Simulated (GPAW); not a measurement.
# BP (F-43m): one start, several treatments of the self-energy

How much does the gap of BP (F-43m) depend on the approximation to the self-energy?

Program: GPAW 26.7.0. Level of theory: PBE and many-body steps on it, plane waves. Results are calculated unless marked as measured.

## Step 1: Starting point

It takes space group F-43m (No. 216, cubic). The conventional cell has a = 4.538 Å, b = 4.538 Å, c = 4.538 Å, α = 90.00°, β = 90.00°, γ = 90.00°. B has 4 P at 1.97 Å nearest. Nearest to P lie 4 B at 1.97 Å. Farther neighbours are not listed.

Coordinates:

```cif
data_structure
_symmetry_space_group_name_H-M 'F-43m'
_symmetry_Int_Tables_number 216
_cell_length_a 4.5380
_cell_length_b 4.5380
_cell_length_c 4.5380
_cell_angle_alpha 90.000
_cell_angle_beta 90.000
_cell_angle_gamma 90.000
_cell_volume 93.45
loop_
_atom_site_label
_atom_site_type_symbol
_atom_site_symmetry_multiplicity
_atom_site_Wyckoff_symbol
_atom_site_fract_x
_atom_site_fract_y
_atom_site_fract_z
_atom_site_occupancy
B1 B 4 a 0.00000 0.00000 0.00000 1
P1 P 4 d 0.25000 0.25000 0.75000 1
```

The cell and positions come from the Crystallography Open Database and are kept as given unless a step says otherwise.

## Step 2: Empty states on the mesh, 6×6×6 mesh, 132 bands

This step: GPAW 26.7.0; DFT, PBE, plane waves, PAW.

The sums over transitions need many empty states on a uniform mesh; this step solves for them.

Input file run.py:

```python
import json
import numpy as np
from gpaw.mpi import world
from gpaw import GPAW

calc = GPAW('gs.gpw').fixed_density(kpts={'size': (6, 6, 6), 'gamma': True},
    parallel={'domain': 1, 'band': 1},
    txt='nscf.txt')
calc.diagonalize_full_hamiltonian(nbands=132)
calc.write('full.gpw', mode='all')
res = {}
kpts = calc.get_ibz_k_points()
res['kpts'] = kpts
res['eigenvalues'] = [calc.get_eigenvalues(kpt=k) for k in range(len(kpts))]
res['n_electrons'] = calc.get_number_of_electrons()

if world.rank == 0:
    with open('result.json', 'w') as f:
        json.dump(res, f, default=lambda x: x.tolist())
```

Launch:

```
mpirun -n 4 gpaw python run.py
```

Numbers of over 12 decimals in the logs are rounded to 6 here.

The program printed:

```text
Diagonalizing LCAO Hamiltonian
Converting LCAO to pw mode
convergence criteria:
- Maximum integral of absolute [eigenst]ate change: 4e-08 eV^2 / valence electron
maximum number of iterations: 100

SCF iterations
|iter     |     time |      energy | eigst |  dens |
|iter:   1|  |             | +1.40 |       |
|iter:   2|  |             | -0.00 |       |
|iter:   3|  |             | -1.73 |       |
|iter:   4|  |             | -3.35 |       |
|iter:   5|  |             | -4.67 |       |
|iter:   6|  |             | -5.94 |       |
|iter:   7|  |             | -6.88 |       |
|iter:   8|  |             | -7.85c|       |
SCF steps: 8
  __  _  _
 | _ |_)|_||  |
 |__||  | ||/\| - 26.7.0

Input parameters:
  mode=PW(ecut=600.0),
  convergence={'density': 1e-06, 'bands': -3},
  gpts=array([20, 20, 20]),
  kpts=MonkhorstPack(size=(6, 6, 6), gamma=True),
  maxiter=100,
  nbands=11,
  occupations=Occupations(name='fermi-dirac', width=0.001, fixmagmom=False),
  parallel={'domain': 1, 'band': 1},
  xc=XC(name='PBE')
Matrix size: 791x791
# Writing to full.gpw (mode='all')
  [... matrices ...]

timing:  # [seconds]
  Total: 1.475  # ━━━━━━━━━━━━━━━━━━━━━━━━━━━━━━━━━━━━━━━━━━━━━━━━━━━━━━━━━━━
```

It took 5.3 s on 4 MPI ranks of Intel Xeon Platinum 8559C (Emerald Rapids), shared host; peak memory 0.79 GiB; 20 s of CPU time.

This step gave:

```yaml
gap: 1.338 eV
k_of_the_valence_top: 0, 0, 0
k_of_the_conduction_bottom: 0.5, 0.5, 0
least_direct_gap: 3.405 eV
k_points_computed: 16
lowest_point_of_the_top_converged_band_above_the_valence_top: 159.9304 eV
```

On this mesh the gap is 1.338 eV.

## Step 3: G0W0, Godby-Needs plasmon pole

Now the one-shot GW correction: screening in the RPA, then the self-energy of the levels asked for.

This step: G0W0 with a vertex from the rALDA kernel on PBE, plane waves, PAW.

Input file run.py:

```python
import json
import numpy as np
from gpaw.mpi import world
from gpaw.response.g0w0 import G0W0

gw = G0W0('full.gpw',
    filename='gw',
    kpts=[0, 12],
    bands=(2, 6),
    ecut=175,
    nbands=122,
    integrate_gamma='WS',
    ppa=True,
    xc='rALDA',
    fxc_mode=None,
    fxc_modes=['GWP', 'GWS', 'GWG'],
    do_GW_too=True)
gw.calculate()
res = {mode: {k: v for k, v in r.items() if k != 'sigma_eskwn'}
       for mode, r in gw.all_results.items()}

if world.rank == 0:
    with open('result.json', 'w') as f:
        json.dump(res, f, default=lambda x: x.tolist())
```

Launch:

```
mpirun -n 4 gpaw python run.py
```

The program printed:

```text
Using integrator: PointIntegrator
FrequencyGridDescriptor(from 0.000+0.000j to 0.000+27.211j eV, 2 points)
Nonperiodic BCs:  [False False False]
Using integrator: PointIntegrator
FrequencyGridDescriptor(from 0.000+0.000j to 0.000+27.211j eV, 2 points)
Nonperiodic BCs:  [False False False]
  ___  _ _ _
 |   || | | |
 | | || | | |
 |__ ||_____|
 |___|

BZ k-points: Symmetries present (total): 24

  [... matrices ...]
216 k-points: 6 x 6 x 6 Monkhorst-Pack grid + [1/12,1/12,1/12]
16 k-points in the irreducible part of the Brillouin zone
       k-points in crystal coordinates                weights
   0:     0.00000000    0.00000000    0.00000000          1/216
   1:     0.16666667    0.16666667    0.00000000          6/216
   2:     0.16666667    0.16666667    0.16666667          8/216
   3:     0.33333333    0.16666667    0.16666667         12/216
   4:     0.33333333    0.33333333   -0.33333333         12/216
   5:     0.33333333    0.33333333    0.00000000          6/216
   6:     0.33333333    0.33333333    0.16666667         24/216
   7:     0.33333333    0.33333333    0.33333333          8/216
   8:     0.50000000    0.33333333   -0.33333333         24/216
   9:     0.50000000    0.33333333   -0.16666667         12/216
          ...
  15:     0.50000000    0.50000000    0.50000000          4/216

Distributing spins, k-points and bands (1 x 2 x 4) over 4 processes
Number of blocks: 1

Quasi particle states:
k-points (IBZ indices): [0, 12]
Band range: (2, 6)
  [... matrices ...]
Computational parameters:
Plane wave cut-off: 175 eV
Number of bands: 122
Coulomb cutoff: None
Broadening: 0.1 eV

fxc modes: GW, GWG, GWP, GWS
Kernel: rALDA
Using Godby-Needs plasmon-pole approximation:
  Fitting energy: i*E0, E0 = 1.000 Hartree
Summing all q:

Calculating screened Coulomb potential
No Coulomb truncation
FrequencyGridDescriptor(from 0.000+0.000j to 0.000+27.211j eV, 2 points)
Removing empty qpoint cache files...

Calculating chi0 body with:
    Ground state adapter containing:
    Number of spins: 1
    Number of kpoints: 216
    Number of irreducible kpoints: 16
    Number of completely occupied states: 4
    Number of partially occupied states: 4
    Occupied states memory: 0.48828125 M / cpu

    Linear response parametrization:
    q_c: [1.3877787807814457e-17, 1.3877787807814457e-17, 1.3877787807814457e-17]
    Number of frequency points: 2
    Planewave cutoff: 175.0
    Number of bands: 122
    Number of planewaves: 113
    Broadening (eta): 1e-06
    comm.size: 4
    kncomm.size: 4
    blockcomm.size: 1

    Memory estimate of potentially large arrays:
        chi0_wGG: 0.389679 M / cpu
Integrating chi0 body.

Symmetries of q_c:
    Direct symmetries (Uq -> q): 24
    Indirect symmetries (TUq -> q): 24
In total 48 allowed symmetries.

  [... matrices ...]
16 groups of equivalent kpoints. 92.592593% reduction.

Integral kind: response function
Integrating chi0 head and wings.

Symmetries of q_c:
    Direct symmetries (Uq -> q): 24
    Indirect symmetries (TUq -> q): 24
In total 48 allowed symmetries.

  [... matrices ...]
16 groups of equivalent kpoints. 92.592593% reduction.

Integral kind: response function wings
Calculating rALDA kernel at 175.0 eV cutoff
q point 0 complete
q point 1 complete
q point 2 complete
q point 3 complete
q point 4 complete
q point 5 complete
q point 6 complete
q point 7 complete
q point 8 complete
q point 9 complete
q point 10 complete
[... the further q-points ...]

Results:
f:      Occupation numbers
eps:     KS-eigenvalues [eV]
vxc:     KS vxc [eV]
exx:     Exact exchange [eV]
sigma:   Self-energies [eV]
dsigma:  Self-energy derivatives
Z:       Renormalization factors
qp:      QP-energies [eV]

k-point 0 (0): (0.000, 0.000, 0.000)                GWP
band       f     eps     vxc     exx   sigma  dsigma       Z      qp
                                                                  GWP
   2   1.000   8.211 -14.802 -16.346   0.785  -0.271   0.787   7.614
   3   1.000   8.211 -14.802 -16.346   0.785  -0.271   0.787   7.614
   4   0.000  11.616 -13.594  -8.712  -4.596  -0.269   0.788  11.842
   5   0.000  11.616 -13.594  -8.712  -4.596  -0.269   0.788  11.842
                                                                  GWS
   2   1.000   8.211 -14.802 -16.346   1.423  -0.232   0.812   8.113
   3   1.000   8.211 -14.802 -16.346   1.423  -0.232   0.812   8.113
[...]
GWG
[...]
GW
[...]
k-point 1 (12): (0.500, 0.500, 0.000)                GWP
band       f     eps     vxc     exx   sigma  dsigma       Z      qp
                                                                  GWP
[...]
GWS
[...]
GWG
[...]
GW
[...]
3   1.000   4.097 -13.872 -17.222   2.388  -0.284   0.779   3.348
   4   0.000   9.550 -11.673  -7.330  -4.180  -0.236   0.809   9.682
   5   0.000   9.870 -11.660  -7.253  -4.217  -0.229   0.814  10.025
```

It took 3.5 min on 4 MPI ranks; peak memory 2 GiB.

This step gave:

- gap with the vertex in the polarisability: 1.941 eV
- gap with the vertex in the self-energy: 2.091 eV
- gap with the vertex in both: 2.030 eV
- G0W0 gap on the points computed: 2.001 eV
- least direct G0W0 gap on the computed points: 4.316 eV
- Z at the valence top: 0.7966
- Z at the conduction bottom: 0.8092
- starting gap on the mesh: 1.338 eV
- k of the valence top: 0, 0, 0
- k of the conduction bottom: 0.5, 0.5, 0

The gap on the mesh goes from 1.34 eV to 2.00 eV, a correction of +0.66 eV.

## Step 4: G0W0 with rALDA vertex

Changes to run.py since step 3:

```diff
@@ -9,4 +9,4 @@
     bands=(2, 6),
-    ecut=175,
-    nbands=122,
+    ecut=105,
+    nbands=57,
     integrate_gamma='WS',
@@ -14,5 +14,3 @@
     xc='rALDA',
-    fxc_mode=None,
-    fxc_modes=['GWP', 'GWS', 'GWG'],
-    do_GW_too=True)
+    fxc_mode='GWG')
 gw.calculate()
```

Launch:

```
mpirun -n 4 gpaw python run.py
```

The program printed:

```text
Using integrator: PointIntegrator
FrequencyGridDescriptor(from 0.000+0.000j to 0.000+27.211j eV, 2 points)
Nonperiodic BCs:  [False False False]
Using integrator: PointIntegrator
FrequencyGridDescriptor(from 0.000+0.000j to 0.000+27.211j eV, 2 points)
Nonperiodic BCs:  [False False False]
  ___  _ _ _
 |   || | | |
 | | || | | |
 |__ ||_____|
 |___|

BZ k-points: Symmetries present (total): 24

  [... matrices ...]
216 k-points: 6 x 6 x 6 Monkhorst-Pack grid + [1/12,1/12,1/12]
16 k-points in the irreducible part of the Brillouin zone
       k-points in crystal coordinates                weights
   0:     0.00000000    0.00000000    0.00000000          1/216
   1:     0.16666667    0.16666667    0.00000000          6/216
   2:     0.16666667    0.16666667    0.16666667          8/216
[...]
9:     0.50000000    0.33333333   -0.16666667         12/216
          ...
  15:     0.50000000    0.50000000    0.50000000          4/216

Distributing spins, k-points and bands (1 x 2 x 4) over 4 processes
Number of blocks: 1

Quasi particle states:
k-points (IBZ indices): [0, 12]
Band range: (2, 6)
  [... matrices ...]
Computational parameters:
Plane wave cut-off: 105 eV
Number of bands: 57
Coulomb cutoff: None
Broadening: 0.1 eV

fxc modes: GWG
Kernel: rALDA
Using Godby-Needs plasmon-pole approximation:
  Fitting energy: i*E0, E0 = 1.000 Hartree
Summing all q:

Calculating screened Coulomb potential
No Coulomb truncation
FrequencyGridDescriptor(from 0.000+0.000j to 0.000+27.211j eV, 2 points)
Removing empty qpoint cache files...

Calculating chi0 body with:
    Ground state adapter containing:
    Number of spins: 1
    Number of kpoints: 216
    Number of irreducible kpoints: 16
    Number of completely occupied states: 4
[...]
Linear response parametrization:
    q_c: [1.3877787807814457e-17, 1.3877787807814457e-17, 1.3877787807814457e-17]
    Number of frequency points: 2
    Planewave cutoff: 105.0
    Number of bands: 57
    Number of planewaves: 59
    Broadening (eta): 1e-06
    comm.size: 4
    kncomm.size: 4
    blockcomm.size: 1

    Memory estimate of potentially large arrays:
        chi0_wGG: 0.106232 M / cpu
Integrating chi0 body.

Symmetries of q_c:
    Direct symmetries (Uq -> q): 24
    Indirect symmetries (TUq -> q): 24
In total 48 allowed symmetries.

  [... matrices ...]
16 groups of equivalent kpoints. 92.592593% reduction.

Integral kind: response function
Integrating chi0 head and wings.

Symmetries of q_c:
    Direct symmetries (Uq -> q): 24
    Indirect symmetries (TUq -> q): 24
In total 48 allowed symmetries.

  [... matrices ...]
16 groups of equivalent kpoints. 92.592593% reduction.

Integral kind: response function wings
Calculating rALDA kernel at 105.0 eV cutoff
q point 0 complete
q point 1 complete
q point 2 complete
[...]
q point 9 complete
q point 10 complete
[... the further q-points ...]

Results:
f:      Occupation numbers
eps:     KS-eigenvalues [eV]
vxc:     KS vxc [eV]
exx:     Exact exchange [eV]
sigma:   Self-energies [eV]
dsigma:  Self-energy derivatives
Z:       Renormalization factors
qp:      QP-energies [eV]

k-point 0 (0): (0.000, 0.000, 0.000)                GWG
band       f     eps     vxc     exx   sigma  dsigma       Z      qp
                                                                  GWG
   2   1.000   8.211 -14.802 -16.346   1.477  -0.243   0.805   8.157
   3   1.000   8.211 -14.802 -16.346   1.477  -0.243   0.805   8.157
   4   0.000  11.616 -13.594  -8.712  -3.837  -0.239   0.807  12.459
[...]
k-point 1 (12): (0.500, 0.500, 0.000)                GWG
band       f     eps     vxc     exx   sigma  dsigma       Z      qp
                                                                  GWG
[...]
4   0.000   9.550 -11.673  -7.330  -3.620  -0.221   0.819  10.142
   5   0.000   9.870 -11.660  -7.253  -3.662  -0.215   0.823  10.483
```

Wall time 40 s (4 MPI ranks); peak memory 1.5 GiB.

Numbers from this step:

```yaml
quasiparticle_gap_on_the_points_computed: 1.984 eV
least_direct_quasiparticle_gap_on_the_computed_points: 4.302 eV
z_at_the_valence_top: 0.8047
z_at_the_conduction_bottom: 0.8187
starting_gap_on_the_mesh: 1.338 eV
k_of_the_valence_top: 0, 0, 0
k_of_the_conduction_bottom: 0.5, 0.5, 0
```

Against G0W0 in GPAW (6×6×6 mesh, 122 bands, screening to 175 eV, Godby-Needs plasmon pole), the gap moves by −0.017 eV.

## Step 5: The runs together

Times are wall times on 4 MPI ranks of Intel Xeon Platinum 8559C (Emerald Rapids), shared host, good to a factor of about two.

```tsv
run	mesh	bands	screening cutoff (eV)	DFT gap (eV)	gap on the mesh (eV)	direct (eV)	time
G0W0, Godby-Needs plasmon pole	6×6×6	122	175	1.338	2.001	4.316	3.5 min
G0W0 with rALDA vertex	6×6×6	57	105	1.338	1.984	4.302	40 s
```

## Step 6: Results

| Property | Result |
| --- | --- |
| G0W0, Godby-Needs plasmon pole | 2.001 eV |
| G0W0 with rALDA vertex | 1.984 eV |
| known limits | not at the basis limit |

**Reading.** G0W0 with rALDA vertex: −0.017 eV against G0W0, Godby-Needs plasmon pole, at other bands or cutoff, so not like for like. With the rALDA kernel as a vertex the gap is 1.94 eV (in the polarisability), 2.09 eV (in the self-energy) and 2.03 eV (in both), against 2.00 eV without. Bands and cutoff are finite, so the gap is not at the basis limit. The miss can reach some tenths of an eV and take either sign; the mesh is an error of its own. These stock PAW sets were not made for GW. In the G0W0 runs levels were corrected at 2 k points alone, so a gap called «on the mesh» is the least over those, and an edge elsewhere would be missed.

[Paths, hosts, dates, memory and timing lines, banners, echoed tables and standing remarks are left out of the program output.]

[Logs are printed without paths, hosts, clocks, repeated set-up lines and the standing remarks that a program may print on its own settings, such as how far it seeks lower states.]

[Runs of the session that timed out or met a known fault of the program may be left out.]

[Hosts, paths, dates, database ids (printed as entryN), source tags and the programs' standing remarks are cut or masked in the printed files.]
